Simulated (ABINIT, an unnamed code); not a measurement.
BeSe (F-43m), treated twice.

The database entry behind the starting cell differs from later determinations by our own check (about 1.3 % short), so it need not match the best structure at ambient conditions.

```xyz
2
Lattice="0.0000 2.5350 2.5350 2.5350 0.0000 2.5350 2.5350 2.5350 0.0000" Properties=species:S:1:pos:R:3 pbc="T T T"
Be    0.0000    0.0000    0.0000
Se    1.2675    1.2675    1.2675
```

The cell and positions come from the Crystallography Open Database and are kept as given unless a step says otherwise.

The first (ABINIT, G0W0 on PBE, norm-conserving files, 4×4×4 mesh, 40 bands, screening to 114.3 eV, Godby-Needs plasmon pole) moved the gap on the mesh from 2.54 eV to 4.21 eV.

What gap does the second give (unnamed code, G0W0 on PBE, norm-conserving files, 4×4×4 mesh, 40 bands, screening to 114.29 eV, contour deformation)?

4.21 eV, that is −0.004 eV from the first. These two treatments agree here; that need not hold for other pole counts or grids.

In the G0W0 run levels were corrected at 2 k points alone, so a gap called «on the mesh» is the least over those, and an edge elsewhere would be missed.

The 4×4×4 mesh is coarse for this cell (its supercell is 14 Å along the shortest edge). The RPA ε∞ on it, from the PBE start, is 6.92; such meshes misread the long-range screening, most where the gap is narrow.

Wall times in the study that this comes from, which may hold more runs than are used here (PBE, BeSe, 2 atoms), all on 1 thread of Intel Xeon Platinum 8375C at 2.90GHz (Ice Lake), shared host:

| program | run | k-mesh | cutoff | bands | empty bands | screening cutoff | frequencies | wall time |
| --- | --- | --- | --- | --- | --- | --- | --- | --- |
| unnamed code | G0W0 | 4×4×4 | 1061.2 eV | – | 30 | 114.3 eV | contour deformation | 5 s |

Each time is that of one step. Some steps read the files of earlier runs, which need not all be listed here.

[Paths, hosts, dates, memory and timing lines, banners, echoed tables and standing remarks are left out of the program output.]

[Logs are printed without paths, hosts, clocks, repeated set-up lines and the standing remarks that a program may print on its own settings, such as how far it seeks lower states.]

[Runs of the session that timed out or met a known fault of the program may be left out.]

[Hosts, paths, dates, database ids (printed as entryN), source tags and the programs' standing remarks are cut or masked in the printed files.]

[G0W0 gaps are taken among the corrected bands and points alone; a level outside them can change the order at an edge.]

[Where the unnamed code stands beside ABINIT at settings called matched, ABINIT's density can come from a denser mesh and the files from another edition; pairs whose starting gaps differed by over 0.03 eV were left out, so agreement reads better than it is.]
